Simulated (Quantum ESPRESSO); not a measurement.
# GaP under biaxial strain, [001] free

How do the gap, the valleys and the masses of GaP change in a film strained to its substrate, grown along [001]? The cell was relaxed beforehand at this level; its volume lies 1.1 % under that of the starting entry.

Main program and level: Quantum ESPRESSO 7.5; DFT PBEsol, scalar-relativistic, plane waves, GBRV ultrasoft pseudopotentials.

Most raw output is cut from this account.

### Step 1. The structure

Symmetry: F-43m, No. 216, cubic system. Conventional cell: a = 5.430 Å, b = 5.430 Å, c = 5.430 Å, α = 90.00°, β = 90.00°, γ = 90.00°. Nearest to Ga lie 4 P at 2.35 Å. Nearest to P lie 4 Ga at 2.35 Å. Farther neighbours are not listed.

### Step 2. Ground state

The ground state of the cell from which the strained cells are made.

File scf.in:

```
 &control
    calculation='scf',
    prefix='x',
    outdir='./tmp',
    pseudo_dir='./pseudo',
    tprnfor=.true.,
    tstress=.true.,
 /
 &system
    ibrav=0,
    nat=2,
    ntyp=2,
    ecutwfc=45.0,
    ecutrho=270.0,
    occupations='fixed',
    nbnd=14,
 /
 &electrons
    conv_thr=1.0d-12,
    mixing_beta=0.7,
    electron_maxstep=100,
 /
ATOMIC_SPECIES
 Ga     69.7230  Ga.upf
 P      30.9738  P.upf
CELL_PARAMETERS angstrom
     0.000000000    2.714873560    2.714873560
     2.714873560    0.000000000    2.714873560
     2.714873560    2.714873560    0.000000000
ATOMIC_POSITIONS crystal
 Ga     0.000000000   0.000000000   0.000000000
 P      0.750000000   0.750000000   0.750000000
K_POINTS automatic
 8 8 8 0 0 0
```

Launch:

```bash
$ OMP_NUM_THREADS=1 mpirun -n 3 pw.x -nk 3 -in scf.in > scf.out
```

Wall time 11 s (3 MPI ranks of Intel Xeon at 2.80GHz (Skylake/Cascade Lake), shared host); peak memory 0.08 GiB; 32 s of CPU time.

This step gave:

* free energy: -5857.6730 eV
* energy per atom: -2928.8365 eV
* volume per atom: 20.01 Å³
* pressure: -0.02200 GPa
* gap on the ground-state mesh: 1.494 eV

At this level the gap is 1.49 eV on the k-mesh of the self-consistent run, which can miss the band edges.

### Step 3. Cell, strain +0 %

The unstrained member of the series.

Edit scf.in of step 2 so:

```diff
@@ -14,7 +14,8 @@
     ecutrho=270.0,
-    occupations='fixed',
-    nbnd=14,
+    occupations='smearing',
+    smearing='gaussian',
+    degauss=0.001,
  /
  &electrons
-    conv_thr=1.0d-12,
+    conv_thr=1.0d-10,
     mixing_beta=0.7,
@@ -26,4 +27,4 @@
 CELL_PARAMETERS angstrom
-     0.000000000    2.714873560    2.714873560
-     2.714873560    0.000000000    2.714873560
+     0.000000000    2.714873560    2.714475379
+     2.714873560    0.000000000    2.714475379
      2.714873560    2.714873560    0.000000000
```

The job ended after 16 s (3 MPI ranks; peak memory 0.09 GiB; 48 s of CPU time).

The pressure is 0.00 GPa.

The run ends at a pressure of 0.00 GPa.

### Step 4. Band edges, strain +0 %

Central differences along 13 directions give the curvature at each extremum. Two step lengths are used, which the caption names.

File bands.in:

```
 &control
  verbosity = 'high'
    calculation='bands',
    prefix='x',
    outdir='./tmp',
    pseudo_dir='./pseudo',
 /
 &system
  nbnd = 20
    ibrav=0,
    nat=2,
    ntyp=2,
    ecutwfc=45.0,
    ecutrho=270.0,
    occupations='smearing',
    smearing='gaussian',
    degauss=0.001,
 /
 &electrons
  diago_full_acc = .true.
  diago_thr_init = 1.0d-9
    conv_thr=1.0d-10,
    mixing_beta=0.7,
    electron_maxstep=100,
 /
ATOMIC_SPECIES
 Ga     69.7230  Ga.upf
 P      30.9738  P.upf
CELL_PARAMETERS angstrom
     0.000000000    2.714873560    2.714475379
     2.714873560    0.000000000    2.714475379
     2.714873560    2.714873560    0.000000000
ATOMIC_POSITIONS crystal
 Ga     0.000000000   0.000000000   0.000000000
 P      0.750000000   0.750000000   0.750000000
K_POINTS crystal
 212
   0.429853202  0.429853202  0.000000000 1
   0.429853202  0.447136624  0.017283422 1
   0.447136624  0.429853202  0.017283422 1
   0.447134089  0.447134089  0.000000000 1
   0.442074427  0.442074427  0.024442450 1
   0.417631977  0.442074427  0.000000000 1
   0.442072634  0.454293859  0.012221225 1
   0.417633770  0.429854995  0.012221225 1
      [... 204 more points cut here ...]
```

Launch:

```bash
$ OMP_NUM_THREADS=1 mpirun -n 3 pw.x -nk 3 -in bands.in > bands.out
```

It took 29 s on 3 MPI ranks; peak memory 0.08 GiB; 86 s of CPU time.

Principal masses from central differences at 0.008 and 0.03 1/Å; none where several bands meet, where no mass tensor could be fitted or where the gap at the point is too small for a parabola; 0.04 and 0.08 1/Å away from Γ, extrapolated to zero step, since the plane-wave count jumps with k. Band extrema:

```csv
band,point,k1,k2,k3,valleys in the zone,degeneracy,E - E_VBM (eV),direct gap there (eV),m1 (m_e),m2 (m_e),m3 (m_e),DOS mass of one valley (m_e),conductivity mass (m_e),non-parabolicity (1/eV)
conduction,"(0.43,0.43,0)",0.4299,0.4299,0,2,1,1.445,4.113,0.224,0.224,1.11,0.382,0.305,-
conduction,"(0,0.43,0.43)",0,0.4299,0.4299,4,1,1.446,4.113,0.224,0.224,1.11,0.382,0.305,-
conduction,"(0,0,0.5)",0,0,0.5,4,1,1.617,2.761,0.132,0.132,1.8,0.316,0.192,-
valence,Γ,0,0,0,1,3,0,1.835,-,-,-,-,-,-
```

The gap is 1.445 eV.

### Step 5. Cell, strain -0.5 %

The strain in the plane is imposed. The free axis is adjusted in a few runs until its stress vanishes, with the ions relaxed where symmetry leaves them free; the last run is shown.

The cell differs from the one that the last finished run ended in (c 3.839 → 3.820 Å, γ 60.0 → 59.7°).

Edit scf.in of step 3 so:

```diff
@@ -27,5 +27,5 @@
 CELL_PARAMETERS angstrom
-     0.000000000    2.714873560    2.714475379
-     2.714873560    0.000000000    2.714475379
-     2.714873560    2.714873560    0.000000000
+     0.000000000    2.701299192    2.727031130
+     2.701299192    0.000000000    2.727031130
+     2.701299192    2.701299192    0.000000000
 ATOMIC_POSITIONS crystal
```

Launch:

```bash
$ OMP_NUM_THREADS=1 mpirun -n 3 pw.x -nk 3 -in scf.in > scf.out
```

The job ended after 11 s (3 MPI ranks; peak memory 0.13 GiB; 33 s of CPU time).

With a free strain of +0.45 %, built into this cell, the stress on the free axis is gone.

### Step 6. Band edges, strain -0.5 %

File bands.in:

```
 &control
  verbosity = 'high'
    calculation='bands',
    prefix='x',
    outdir='./tmp',
    pseudo_dir='./pseudo',
 /
 &system
  nbnd = 20
    ibrav=0,
    nat=2,
    ntyp=2,
    ecutwfc=45.0,
    ecutrho=270.0,
    occupations='smearing',
    smearing='gaussian',
    degauss=0.001,
 /
 &electrons
  diago_full_acc = .true.
  diago_thr_init = 1.0d-9
    conv_thr=1.0d-10,
    mixing_beta=0.7,
    electron_maxstep=100,
 /
ATOMIC_SPECIES
 Ga     69.7230  Ga.upf
 P      30.9738  P.upf
CELL_PARAMETERS angstrom
     0.000000000    2.701299192    2.727031130
     2.701299192    0.000000000    2.727031130
     2.701299192    2.701299192    0.000000000
ATOMIC_POSITIONS crystal
 Ga     0.000000000   0.000000000   0.000000000
 P      0.750000000   0.750000000   0.750000000
K_POINTS crystal
 265
  -0.433242016 -0.433242016  0.000000000 1
  -0.433242016 -0.416045011  0.017197005 1
  -0.416045011 -0.433242016  0.017197005 1
  -0.415881196 -0.415881196  0.000000000 1
  -0.421081897 -0.421081897  0.024320237 1
  -0.445402134 -0.421081897  0.000000000 1
  -0.420966063 -0.408805944  0.012160119 1
  -0.445517969 -0.433357850  0.012160119 1
      [... 257 more points cut here ...]
```

Launch:

```bash
$ OMP_NUM_THREADS=1 mpirun -n 3 pw.x -nk 3 -in bands.in > bands.out
```

Elapsed: 30 s, on 3 MPI ranks; peak memory 0.13 GiB; 90 s of CPU time.

Principal masses from central differences at 0.008 and 0.03 1/Å; none where several bands meet, where no mass tensor could be fitted or where the gap at the point is too small for a parabola; 0.04 and 0.08 1/Å away from Γ, extrapolated to zero step, since the plane-wave count jumps with k; further search points (duplicates, points on the flank of a listed extremum, points without a mass tensor) are left out. Band extrema:

```csv
band,point,k1,k2,k3,valleys in the zone,degeneracy,E - E_VBM (eV),direct gap there (eV),m1 (m_e),m2 (m_e),m3 (m_e),DOS mass of one valley (m_e),conductivity mass (m_e),non-parabolicity (1/eV)
conduction,"(-0.43,-0.43,0)",-0.4332,-0.4332,0,2,1,1.473,4.14,0.224,0.224,1.2,0.391,0.307,-
conduction,"(0,0.43,0.43)",0,0.4308,0.4308,4,1,1.391,4.114,0.224,0.225,1.1,0.381,0.305,-
conduction,"(0,0.5,0)",0,0.5,0,4,1,1.613,2.744,0.13,0.136,1.8,0.317,0.192,-
valence,Γ,0,0,0,1,2,0,1.861,-,-,-,-,-,-
```

The gap is 1.391 eV, -54 meV against the first member of the series.

### Step 7. Cell, strain +0.5 %

The cell differs from the one that the last finished run ended in (c 3.820 → 3.859 Å, α 60.2 → 59.8°, β 60.2 → 59.8°, γ 59.7 → 60.3°; other edges change by under 0.2 %).

Edit scf.in of step 5 so:

```diff
@@ -27,5 +27,5 @@
 CELL_PARAMETERS angstrom
-     0.000000000    2.701299192    2.727031130
-     2.701299192    0.000000000    2.727031130
-     2.701299192    2.701299192    0.000000000
+     0.000000000    2.728447928    2.702715990
+     2.728447928    0.000000000    2.702715990
+     2.728447928    2.728447928    0.000000000
 ATOMIC_POSITIONS crystal
```

Launch:

```bash
$ OMP_NUM_THREADS=1 mpirun -n 3 pw.x -nk 3 -in scf.in > scf.out
```

Elapsed: 12 s, on 3 MPI ranks; peak memory 0.13 GiB; 35 s of CPU time.

With a free strain of -0.45 %, built into this cell, the stress on the free axis is gone.

### Step 8. Band edges, strain +0.5 %

File bands.in:

```
 &control
  verbosity = 'high'
    calculation='bands',
    prefix='x',
    outdir='./tmp',
    pseudo_dir='./pseudo',
 /
 &system
  nbnd = 20
    ibrav=0,
    nat=2,
    ntyp=2,
    ecutwfc=45.0,
    ecutrho=270.0,
    occupations='smearing',
    smearing='gaussian',
    degauss=0.001,
 /
 &electrons
  diago_full_acc = .true.
  diago_thr_init = 1.0d-9
    conv_thr=1.0d-10,
    mixing_beta=0.7,
    electron_maxstep=100,
 /
ATOMIC_SPECIES
 Ga     69.7230  Ga.upf
 P      30.9738  P.upf
CELL_PARAMETERS angstrom
     0.000000000    2.728447928    2.702715990
     2.728447928    0.000000000    2.702715990
     2.728447928    2.728447928    0.000000000
ATOMIC_POSITIONS crystal
 Ga     0.000000000   0.000000000   0.000000000
 P      0.750000000   0.750000000   0.750000000
K_POINTS crystal
 212
  -0.428673448 -0.428673448  0.000000000 1
  -0.428673448 -0.411303609  0.017369839 1
  -0.411303609 -0.428673448  0.017369839 1
  -0.411467424 -0.411467424  0.000000000 1
  -0.416391117 -0.416391117  0.024564662 1
  -0.440955779 -0.416391117  0.000000000 1
  -0.416506952 -0.404224621  0.012282331 1
  -0.440839945 -0.428557614  0.012282331 1
      [... 204 more points cut here ...]
```

Launch:

```bash
$ OMP_NUM_THREADS=1 mpirun -n 3 pw.x -nk 3 -in bands.in > bands.out
```

Run time: 21 s. Hardware: 3 MPI ranks; peak memory 0.13 GiB.

Principal masses from central differences at 0.008 and 0.03 1/Å; none where several bands meet, where no mass tensor could be fitted or where the gap at the point is too small for a parabola; 0.04 and 0.08 1/Å away from Γ, extrapolated to zero step, since the plane-wave count jumps with k; none for the valence maximum, since another band lies close below it and the curvature changes within a few kT or between the two step lengths. Band extrema:

```csv
band,point,k1,k2,k3,valleys in the zone,degeneracy,E - E_VBM (eV),direct gap there (eV),m1 (m_e),m2 (m_e),m3 (m_e),DOS mass of one valley (m_e),conductivity mass (m_e),non-parabolicity (1/eV)
conduction,"(-0.43,-0.43,0)",-0.4287,-0.4287,0,2,1,1.367,4.089,0.225,0.225,1.05,0.376,0.305,-
conduction,"(0,0.43,0.43)",0,0.4322,0.4322,4,1,1.449,4.11,0.224,0.226,1.14,0.387,0.307,-
conduction,"(0,0.5,0)",0,0.5,0,4,1,1.563,2.696,0.129,0.135,1.79,0.315,0.191,-
valence,Γ,0,0,0,1,1,0,1.754,-,-,-,-,-,-
```

The gap is 1.367 eV, -78 meV against the first member of the series.

### Step 9. Cell, strain -1 %

The cell differs from the one that the last finished run ended in (c 3.859 → 3.801 Å, α 59.8 → 60.3°, β 59.8 → 60.3°, γ 60.3 → 59.4°; other edges change by under 0.2 %).

Edit scf.in of step 7 so:

```diff
@@ -27,5 +27,5 @@
 CELL_PARAMETERS angstrom
-     0.000000000    2.728447928    2.702715990
-     2.728447928    0.000000000    2.702715990
-     2.728447928    2.728447928    0.000000000
+     0.000000000    2.687724824    2.739188700
+     2.687724824    0.000000000    2.739188700
+     2.687724824    2.687724824    0.000000000
 ATOMIC_POSITIONS crystal
```

Launch:

```bash
$ OMP_NUM_THREADS=1 mpirun -n 3 pw.x -nk 3 -in scf.in > scf.out
```

Run time: 10 s. Hardware: 3 MPI ranks; peak memory 0.13 GiB.

With a free strain of +0.90 %, built into this cell, the stress on the free axis is gone.

### Step 10. Band edges, strain -1 %

File bands.in:

```
 &control
  verbosity = 'high'
    calculation='bands',
    prefix='x',
    outdir='./tmp',
    pseudo_dir='./pseudo',
 /
 &system
  nbnd = 20
    ibrav=0,
    nat=2,
    ntyp=2,
    ecutwfc=45.0,
    ecutrho=270.0,
    occupations='smearing',
    smearing='gaussian',
    degauss=0.001,
 /
 &electrons
  diago_full_acc = .true.
  diago_thr_init = 1.0d-9
    conv_thr=1.0d-10,
    mixing_beta=0.7,
    electron_maxstep=100,
 /
ATOMIC_SPECIES
 Ga     69.7230  Ga.upf
 P      30.9738  P.upf
CELL_PARAMETERS angstrom
     0.000000000    2.687724824    2.739188700
     2.687724824    0.000000000    2.739188700
     2.687724824    2.687724824    0.000000000
ATOMIC_POSITIONS crystal
 Ga     0.000000000   0.000000000   0.000000000
 P      0.750000000   0.750000000   0.750000000
K_POINTS crystal
 265
  -0.437029312 -0.437029312  0.000000000 1
  -0.437029312 -0.419918724  0.017110588 1
  -0.419918724 -0.437029312  0.017110588 1
  -0.419591095 -0.419591095  0.000000000 1
  -0.424930299 -0.424930299  0.024198025 1
  -0.449128324 -0.424930299  0.000000000 1
  -0.424698630 -0.412599618  0.012099013 1
  -0.449359993 -0.437260981  0.012099013 1
      [... 257 more points cut here ...]
```

Launch:

```bash
$ OMP_NUM_THREADS=1 mpirun -n 3 pw.x -nk 3 -in bands.in > bands.out
```

Elapsed: 30 s, on 3 MPI ranks; peak memory 0.13 GiB; 89 s of CPU time.

Principal masses from central differences at 0.008 and 0.03 1/Å; none where several bands meet, where no mass tensor could be fitted or where the gap at the point is too small for a parabola; 0.04 and 0.08 1/Å away from Γ, extrapolated to zero step, since the plane-wave count jumps with k; further search points (duplicates, points on the flank of a listed extremum, points without a mass tensor) are left out. Band extrema:

```csv
band,point,k1,k2,k3,valleys in the zone,degeneracy,E - E_VBM (eV),direct gap there (eV),m1 (m_e),m2 (m_e),m3 (m_e),DOS mass of one valley (m_e),conductivity mass (m_e),non-parabolicity (1/eV)
conduction,"(-0.44,-0.44,0)",-0.437,-0.437,0,2,1,1.498,4.166,0.223,0.223,1.32,0.404,0.309,-
conduction,"(0,0.43,0.43)",0,0.4301,0.4301,4,1,1.335,4.112,0.223,0.225,1.08,0.379,0.304,-
conduction,"(0,0.5,0)",0,0.5,0,4,1,1.605,2.721,0.127,0.14,1.79,0.317,0.193,-
valence,Γ,0,0,0,1,2,0,1.886,-,-,-,-,-,-
```

The gap is 1.335 eV, -110 meV against the first member of the series.

### Step 11. Cell, strain +1 %

The cell differs from the one that the last finished run ended in (c 3.801 → 3.878 Å, α 60.3 → 59.7°, β 60.3 → 59.7°, γ 59.4 → 60.6°; other edges change by under 0.2 %).

Edit scf.in of step 9 so:

```diff
@@ -27,5 +27,5 @@
 CELL_PARAMETERS angstrom
-     0.000000000    2.687724824    2.739188700
-     2.687724824    0.000000000    2.739188700
-     2.687724824    2.687724824    0.000000000
+     0.000000000    2.742022296    2.689685135
+     2.742022296    0.000000000    2.689685135
+     2.742022296    2.742022296    0.000000000
 ATOMIC_POSITIONS crystal
```

Launch:

```bash
$ OMP_NUM_THREADS=1 mpirun -n 3 pw.x -nk 3 -in scf.in > scf.out
```

Run time: 13 s. Hardware: 3 MPI ranks; peak memory 0.13 GiB; 37 s of CPU time.

With a free strain of -0.93 %, built into this cell, the stress on the free axis is gone.

### Step 12. Band edges, strain +1 %

File bands.in:

```
 &control
  verbosity = 'high'
    calculation='bands',
    prefix='x',
    outdir='./tmp',
    pseudo_dir='./pseudo',
 /
 &system
  nbnd = 20
    ibrav=0,
    nat=2,
    ntyp=2,
    ecutwfc=45.0,
    ecutrho=270.0,
    occupations='smearing',
    smearing='gaussian',
    degauss=0.001,
 /
 &electrons
  diago_full_acc = .true.
  diago_thr_init = 1.0d-9
    conv_thr=1.0d-10,
    mixing_beta=0.7,
    electron_maxstep=100,
 /
ATOMIC_SPECIES
 Ga     69.7230  Ga.upf
 P      30.9738  P.upf
CELL_PARAMETERS angstrom
     0.000000000    2.742022296    2.689685135
     2.742022296    0.000000000    2.689685135
     2.742022296    2.742022296    0.000000000
ATOMIC_POSITIONS crystal
 Ga     0.000000000   0.000000000   0.000000000
 P      0.750000000   0.750000000   0.750000000
K_POINTS crystal
 212
  -0.424413781 -0.424413781  0.000000000 1
  -0.424413781 -0.406957525  0.017456256 1
  -0.406957525 -0.424413781  0.017456256 1
  -0.407290714 -0.407290714  0.000000000 1
  -0.412070344 -0.412070344  0.024686874 1
  -0.436757218 -0.412070344  0.000000000 1
  -0.412305944 -0.399962507  0.012343437 1
  -0.436521618 -0.424178181  0.012343437 1
      [... 204 more points cut here ...]
```

Launch:

```bash
$ OMP_NUM_THREADS=1 mpirun -n 3 pw.x -nk 3 -in bands.in > bands.out
```

It took 29 s on 3 MPI ranks; peak memory 0.13 GiB.

Principal masses from central differences at 0.008 and 0.03 1/Å; none where several bands meet, where no mass tensor could be fitted or where the gap at the point is too small for a parabola; 0.04 and 0.08 1/Å away from Γ, extrapolated to zero step, since the plane-wave count jumps with k. Band extrema:

```csv
band,point,k1,k2,k3,valleys in the zone,degeneracy,E - E_VBM (eV),direct gap there (eV),m1 (m_e),m2 (m_e),m3 (m_e),DOS mass of one valley (m_e),conductivity mass (m_e),non-parabolicity (1/eV)
conduction,"(-0.42,-0.42,0)",-0.4244,-0.4244,0,2,1,1.285,4.057,0.225,0.225,0.995,0.37,0.304,-
conduction,"(0,0.43,0.43)",0,0.4332,0.4332,4,1,1.451,4.105,0.224,0.227,1.17,0.39,0.308,-
conduction,"(0,0.5,0)",0,0.5,0,4,1,1.507,2.627,0.126,0.138,1.78,0.314,0.19,-
valence,Γ,0,0,0,1,1,0,1.675,0.105,0.366,0.366,0.241,0.2,8.2
```

The gap is 1.285 eV, -160 meV against the first member of the series.

### Step 13. Cell, strain -1.5 %

The cell differs from the one that the last finished run ended in (c 3.878 → 3.782 Å, α 59.7 → 60.5°, β 59.7 → 60.5°, γ 60.6 → 59.1°; other edges change by under 0.2 %).

Edit scf.in of step 11 so:

```diff
@@ -27,5 +27,5 @@
 CELL_PARAMETERS angstrom
-     0.000000000    2.742022296    2.689685135
-     2.742022296    0.000000000    2.689685135
-     2.742022296    2.742022296    0.000000000
+     0.000000000    2.674150457    2.750764081
+     2.674150457    0.000000000    2.750764081
+     2.674150457    2.674150457    0.000000000
 ATOMIC_POSITIONS crystal
```

Launch:

```bash
$ OMP_NUM_THREADS=1 mpirun -n 3 pw.x -nk 3 -in scf.in > scf.out
```

The job ended after 12 s (3 MPI ranks; peak memory 0.13 GiB; 36 s of CPU time).

With a free strain of +1.32 %, built into this cell, the stress on the free axis is gone.

### Step 14. Band edges, strain -1.5 %

File bands.in:

```
 &control
  verbosity = 'high'
    calculation='bands',
    prefix='x',
    outdir='./tmp',
    pseudo_dir='./pseudo',
 /
 &system
  nbnd = 20
    ibrav=0,
    nat=2,
    ntyp=2,
    ecutwfc=45.0,
    ecutrho=270.0,
    occupations='smearing',
    smearing='gaussian',
    degauss=0.001,
 /
 &electrons
  diago_full_acc = .true.
  diago_thr_init = 1.0d-9
    conv_thr=1.0d-10,
    mixing_beta=0.7,
    electron_maxstep=100,
 /
ATOMIC_SPECIES
 Ga     69.7230  Ga.upf
 P      30.9738  P.upf
CELL_PARAMETERS angstrom
     0.000000000    2.674150457    2.750764081
     2.674150457    0.000000000    2.750764081
     2.674150457    2.674150457    0.000000000
ATOMIC_POSITIONS crystal
 Ga     0.000000000   0.000000000   0.000000000
 P      0.750000000   0.750000000   0.750000000
K_POINTS crystal
 265
  -0.441351197 -0.441351197  0.000000000 1
  -0.441351197 -0.424327026  0.017024171 1
  -0.424327026 -0.441351197  0.017024171 1
  -0.423839289 -0.423839289  0.000000000 1
  -0.429313290 -0.429313290  0.024075813 1
  -0.453389103 -0.429313290  0.000000000 1
  -0.428968408 -0.416930501  0.012037906 1
  -0.453733986 -0.441696079  0.012037906 1
      [... 257 more points cut here ...]
```

Launch:

```bash
$ OMP_NUM_THREADS=1 mpirun -n 3 pw.x -nk 3 -in bands.in > bands.out
```

Run time: 33 s. Hardware: 3 MPI ranks; peak memory 0.13 GiB.

Principal masses from central differences at 0.008 and 0.03 1/Å; none where several bands meet, where no mass tensor could be fitted or where the gap at the point is too small for a parabola; 0.04 and 0.08 1/Å away from Γ, extrapolated to zero step, since the plane-wave count jumps with k; further search points (duplicates, points on the flank of a listed extremum, points without a mass tensor) are left out. Band extrema:

```csv
band,point,k1,k2,k3,valleys in the zone,degeneracy,E - E_VBM (eV),direct gap there (eV),m1 (m_e),m2 (m_e),m3 (m_e),DOS mass of one valley (m_e),conductivity mass (m_e),non-parabolicity (1/eV)
conduction,"(-0.44,-0.44,0)",-0.4414,-0.4414,0,2,1,1.52,4.192,0.223,0.223,1.49,0.42,0.311,-
conduction,"(0,0.43,0.43)",0,0.4297,0.4297,4,1,1.279,4.11,0.222,0.226,1.07,0.377,0.304,-
conduction,"(0,0.5,0)",0,0.5,0,4,1,1.592,2.695,0.124,0.145,1.77,0.317,0.193,-
valence,Γ,0,0,0,1,2,0,1.912,-,-,-,-,-,-
```

The gap is 1.279 eV, -166 meV against the first member of the series.

(Part 1 of 2 ends here.)

[Launcher and loader lines and one remark on files are left out of these logs.]

[Logs are printed without paths, hosts, clocks, repeated set-up lines and the standing remarks that a program may print on its own settings, such as how far it seeks lower states.]

[Hosts, paths, dates, database ids (printed as entryN), source tags and the programs' standing remarks are cut or masked in the printed files.]
